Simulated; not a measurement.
# TeWS (model structure): what the settings do to the optical spectrum

Settings are changed, step by step, from a base run on TeWS (model structure). The cell was made here by substitution or stacking, whether or not such a phase is known.

Program: an electronic-structure code. Level of theory: DFT, PBE, plane-wave PAW, default files, scalar-relativistic, independent-particle optical response without local fields. Results are calculated unless marked as measured.

### 1. The structure

The cell holds 3 atoms: 1 W, 1 Te and 1 S. Its edges and angles: a = 3.384 Å, b = 3.384 Å, c = 30.517 Å, α = 90.0°, β = 90.0°, γ = 120.0°. All Se replaced by Te in a single layer of WSeS. Vacuum lies along c. The height across the vacuum is the one that the program set for its solve, not the one typed.

### 2. Relaxation

The structure was built or cut out here, so it is relaxed before any spectrum is computed.

This step: DFT, PBE, plane-wave PAW, default files, scalar-relativistic, relaxation.

Input file input.yaml:

```yaml
crystal:
  lattice:
    - [3.38408055, 0.0, 0.0]
    - [-1.69204028, 2.93069973, 0.0]
    - [0.0, 0.0, 19.22355968]
  atoms:
    - { symbol: W, position: [0.0, 0.0, 0.49535675] }
    - { symbol: Te, position: [0.33333333, 0.66666667, 0.58735373] }
    - { symbol: S, position: [0.33333333, 0.66666667, 0.41264627] }
  periodic: [true, true, false]
kpoints:
  mp_grid: { grid: [9, 9, 1] }
scf:
  occupations: { method: fermi_dirac, width: 0.05 }
hamiltonian:
  xc: pbe
  pseudopotentials: { kind: paw }
output:
  forces: true
  stress: true
relax:
  f_tol: 0.02
  max_steps: 50
  cell: {}
```

On the command line:

```bash
> dft run input.yaml --threads 4 --pin off --max-ram 8192MiB --backend cpu --events-out ev --progress --plain --runs-dir out
```

Numbers of over 12 decimals in the logs are rounded to 6 here.

The log of the run:

```text
[...]
F+E_penalty+E_count = -18267.95915679 eV   max|allowed force component| = 1.723e-2 eV/Å   (the final SCF, on the basis selected at the relaxed cell)
  cell:  # Å, volume = 299.5220 Å³
    - [3.366496, 2.8717511122040553e-9, 0]
    - [-1.683248, 2.915471, 0]
    - [0, 0, 30.516999]
  atoms:
    - { symbol: W, position: [3.793163055504358e-17, 4.93432454938517e-17, 0.309271] }
    - { symbol: Te, position: [0.333333, 0.666667, 0.371902] }
    - { symbol: S, position: [0.333333, 0.666667, 0.260797] }
[key lines of the parts left out:]
SCF converged after 7 iterations
Free energy (F): -18267.959157 eV
Fermi energy:    -4.390618 eV
P = ½ c Tr σ = 0.0346 N/m
```

It took 20 s on 4 threads of AMD EPYC 7R43, shared host; peak memory 0.69 GiB.

With the open boundary the program solves in a cell lengthened to 30.5 Å along the normal; volumes below are of that cell.

Relaxation path:

```
step  energy less that of the first step (eV)  largest force component (eV/Å)  volume (Å³)
   1                                   0.0000                          3.3108       302.66
   2                                   0.1445                          2.7591       302.92
   3                                  -0.1991                          0.4612       302.76
   4                                  -0.2055                          0.0251       302.61
   5                                  -0.2073                          0.0853       298.57
   6                                  -0.2077                          0.0172       299.52
  7*                                  -0.2076                          0.0172       299.52
```

Relaxation steps marked * repeat the geometry before them on a plane-wave basis chosen anew for their cell, so energy and pressure can jump there. Relaxation step 2 was tried and not accepted.

The run keeps the 6 symmetry operations that it works with, so distortions that break them were not tested.

```
cell as run  before  after  change
      a (Å)   3.384  3.366  -0.5 %
      b (Å)   3.384  3.366  -0.5 %
```

The atoms that moved most (Å, along periodic axes as changes of fractional coordinates times the final cell, across vacuum about the mean position):

```
atom     dx     dy      dz  length
  W1  0.000  0.000  -0.085   0.085
 Te2  0.000  0.000   0.058   0.058
  S3  0.000  0.000   0.026   0.026
```

The relaxed structure:

```xyz
3
Lattice="3.3665 0.0000 0.0000 -1.6832 2.9155 0.0000 0.0000 0.0000 30.5170" Properties=species:S:1:pos:R:3
W     0.0000    0.0000    9.4380
Te    0.0000    1.9436   11.3493
S     0.0000    1.9436    7.9587
```

The relaxation ends with a largest force component of 0.017 eV/Å.

### 3. Spectrum

The spectrum is a sum over vertical transitions between filled and empty bands at the fixed density, so many empty bands are needed.

This step: DFT, PBE, plane-wave PAW, default files, scalar-relativistic, independent-particle optical response without local fields.

Input file input.yaml:

```yaml
crystal:
  lattice:
    - [3.3664960631, 2.9e-09, 0.0]
    - [-1.683248034, 2.9154711109, 0.0]
    - [0.0, 0.0, 30.5169985677]
  atoms:
    - { symbol: W, position: [0.0, 0.0, 0.3092705358] }
    - { symbol: Te, position: [0.3333333333, 0.6666666667, 0.3719017568] }
    - { symbol: S, position: [0.3333333333, 0.6666666667, 0.2607971367] }
  periodic: [true, true, false]
kpoints:
  mp_grid: { grid: [9, 9, 1] }
scf:
  occupations: { method: fixed }
hamiltonian:
  xc: pbe
  pseudopotentials: { kind: paw }
output:
  optics:
    e_range: [0, 12]
    de: 0.05
    sigma: 0.1
    nscf_kmesh: { grid: [18, 18, 1] }
    bands: { spectra_wanted_up_to: 12 }
```

The log of the run:

```text
[...]
Crystal: 3 atoms, lattice volume = 299.522 Å³
Basis set: ecut = 420 eV, 5897 PW (Γ)
Bands: 22, of which v1, the nominal top of the filled ones, is band 18 counted from 1 (17 counted from 0)
[...]
k-points: 12 of 81 (time reversal used)
[...]
SCF 1 converged in 13 iterations: F = -18267.959185 eV  dr2 = 3.29e-12
[...]
SCF converged after 13 iterations
Free energy (F): -18267.959185 eV
[...]
Fermi energy:    -4.980396 eV
[...]
(head of the table of spectra)
# eps_inf(xx yy zz) = 4.569740 4.569740 2.790459
# eps_inf_bands = all
# eps_inf_summed_bands(xx yy zz) = 4.546332 4.546332 2.768391
# eps_inf_completed(xx yy zz) = 4.569740 4.569740 2.790459
# k_sum = mesh_cells
# eps2_relative_error = 0.0008
# eps_inf_relative_error = 0.0038
# f_sum_n_eff(xx yy zz) = 23.355573 23.355573 23.631778 of n_electrons = 36.000000
# f_sum_n_eff_momentum_only(xx yy zz) = 20.189841 20.189841 20.398607
# n_bands = 58
# n_bands_set_by = photon_energy
# valid_up_to_ev = 16.650093
# evaluated_top_ev = 96.100000
# all_electron_strengths = true
# band_completion = completed
# lanczos_steps = 8
# wanted_up_to_ev = 12.000000
# change_inside_cells = 0.0002 (estimated)
```

It took 74 s on 4 threads; peak memory 1.4 GiB; 4.8 min of CPU time.

Read-outs, printed or worked out from the files:

```
static polarisability along x                         : 8.669 Å
onset (0.5 % absorbance, or the direct gap if higher) : 1.544 eV
strongest absorbance peak                             : 3.616 eV
peak absorbance                                       : 28.55 %
least direct gap on the mesh                          : 1.544 eV
bands summed                                          : 58
spectra valid up to                                   : 16.65 eV
program's estimate of the k-sum error in Im epsilon   : 0.08 %
electrons in the f-sum                                : 23.36
```

The absorbance of the free sheet, E ∥ x or y has structure finer than the step of the table below, so its rows give means over 0.25 eV, whole bins alone (the curve runs from 0 to 12 eV). Peaks (eV: height): 2.150: 14.4, 2.850: 22.9, 3.600: 28.5, 4.550: 20.0, 5.850: 17.4, 9.000: 14.1.

The absorbance of the free sheet, E ∥ x or y by photon energy; means over each step:

photon energy (eV), absorbance of the free sheet, E ∥ x or y (%) and a bar:
```
     1.00        0.0 
     1.25        0.0 
     1.50        1.8 ##
     1.75        5.9 #######
     2.00       11.3 ##############
     2.25       11.4 ##############
     2.50        7.9 ##########
     2.75       17.6 #####################
     3.00       18.9 #######################
     3.25       15.7 ###################
     3.50       24.5 ##############################
     3.75       24.6 ##############################
     4.00       14.7 ##################
     4.25       13.2 ################
     4.50       17.6 #####################
     4.75       15.1 ##################
     5.00       13.2 ################
     5.25       16.5 ####################
     5.50       15.7 ###################
     5.75       15.7 ###################
     6.00       15.0 ##################
     6.25       14.2 #################
     6.50       14.7 ##################
     6.75       10.1 ############
     7.00       10.5 #############
     7.25       11.3 ##############
     7.50       11.0 #############
     7.75       10.7 #############
     8.00       10.2 ############
     8.25       10.2 ############
     8.50       12.0 ###############
     8.75       11.9 ###############
     9.00       13.6 #################
     9.25       12.3 ###############
     9.50       12.4 ###############
     9.75       11.8 ##############
    10.00       11.6 ##############
    10.25       10.8 #############
    10.50       11.6 ##############
    10.75       10.8 #############
    11.00        9.8 ############
    11.25        9.4 ###########
    11.50        9.7 ############
    11.75        9.7 ############
```

### 4. Functional PBEsol

The cell stays as it is, so only the potential changes with the functional.

This step: DFT, PBEsol, plane-wave PAW, default files, scalar-relativistic, independent-particle optical response without local fields.

Edit input.yaml of step 3 so:

```diff
@@ -15,3 +15,3 @@
 hamiltonian:
-  xc: pbe
+  xc: pbesol
   pseudopotentials: { kind: paw }
```

The log of the run:

```text
[...]
Crystal: 3 atoms, lattice volume = 299.522 Å³
Basis set: ecut = 420 eV, 5897 PW (Γ)
Bands: 22, of which v1, the nominal top of the filled ones, is band 18 counted from 1 (17 counted from 0)
[...]
k-points: 12 of 81 (time reversal used)
[...]
SCF 1 converged in 14 iterations: F = -18044.172851 eV  dr2 = 9.76e-13
[...]
SCF converged after 14 iterations
Free energy (F): -18044.172851 eV
[...]
Fermi energy:    -5.034796 eV
[...]
(head of the table of spectra)
# eps_inf(xx yy zz) = 4.605239 4.605239 2.796397
# eps_inf_bands = all
# eps_inf_summed_bands(xx yy zz) = 4.581855 4.581855 2.774384
# eps_inf_completed(xx yy zz) = 4.605239 4.605239 2.796397
# k_sum = mesh_cells
# eps2_relative_error = 0.0009
# eps_inf_relative_error = 0.0038
# f_sum_n_eff(xx yy zz) = 23.388223 23.388223 23.665469 of n_electrons = 36.000000
# f_sum_n_eff_momentum_only(xx yy zz) = 20.210715 20.210715 20.424183
# n_bands = 58
# n_bands_set_by = photon_energy
# valid_up_to_ev = 16.709090
# evaluated_top_ev = 96.150000
# all_electron_strengths = true
# band_completion = completed
# lanczos_steps = 8
# wanted_up_to_ev = 12.000000
# change_inside_cells = 0.0002 (estimated)
```

Elapsed: 63 s, on 4 threads; peak memory 1.4 GiB.

This step gave:

- static polarisability along x: 8.755 Å
- onset (0.5 % absorbance, or the direct gap if higher): 1.537 eV
- strongest absorbance peak: 3.620 eV
- peak absorbance: 28.12 %
- least direct gap on the mesh: 1.537 eV
- spectra valid up to: 16.71 eV
- program's estimate of the k-sum error in Im epsilon: 0.09 %
- electrons in the f-sum: 23.39

The absorbance of the free sheet has structure finer than the step of the table below, so its rows give means over 0.5 eV, whole bins alone (the curve runs from 0 to 12 eV). Peaks (eV: height): base run 2.15: 14.4, 2.85: 22.9, 3.60: 28.5, 4.55: 20.0, 5.85: 17.4, 9.00: 14.1; functional PBEsol 2.15: 14.4, 2.85: 23.1, 3.60: 28.1, 4.55: 20.3, 5.85: 17.2, 9.00: 14.0.

The runs together. Table of absorbance of the free sheet by photon energy; means over each step:

```
photon energy (eV)  base run (%)  functional PBEsol (%)
               1.0             0                      0
               1.5          2.15                   2.22
               2.0          10.7                   10.7
               2.5          9.71                   9.83
               3.0          18.6                   19.0
               3.5          23.2                   23.4
               4.0          16.1                   16.1
               4.5          16.2                   16.4
               5.0          14.0                   14.3
               5.5          15.8                   15.7
               6.0          15.0                   14.9
               6.5          13.9                   13.8
               7.0          10.5                   10.9
               7.5          11.0                   11.0
               8.0          10.2                   10.4
               8.5          11.6                   11.6
               9.0          12.9                   12.8
               9.5          12.2                   12.2
              10.0          11.4                   11.5
              10.5          11.2                   11.1
              11.0          9.80                   9.54
              11.5          9.73                   9.64
```

The static polarisability goes from 8.67 to 8.76 Å, the least direct gap stays at 1.54 eV, the onset stays at 1.54 eV and the strongest peak stays at 3.62 eV, at about the same cost.

### 5. Outcome

```json
{
  "static polarisability along x": "8.67 Å",
  "onset (0.5 % absorbance, or the direct gap if higher)": "1.54 eV",
  "strongest absorbance peak": "3.62 eV",
  "peak absorbance": "28.6 %"
}
```

The static polarisability changes by under 1 % in “functional PBEsol”. Lines 0.1 eV wide carry a tail of absorption under the direct gap, past the threshold already at 1.45 eV. Excitons and phonon-assisted transitions are missing, and so are local fields; PBE gaps are as a rule too small, which pulls the onset down and the polarisability up. In the base run ε includes the program's bounded estimate of what the bands above those summed add. Spin-orbit coupling is left out although heavy atoms are present. In the base run the cell is 30.5 Å high, and the in-plane polarisability is (ε − 1) times that height over 4π; a run in another cell uses its own height.

[Logs are printed without paths, hosts, clocks, repeated set-up lines and the standing remarks that a program may print on its own settings, such as how far it seeks lower states.]

[Hosts, paths, dates, database ids (printed as entryN), source tags and the programs' standing remarks are cut or masked in the printed files.]
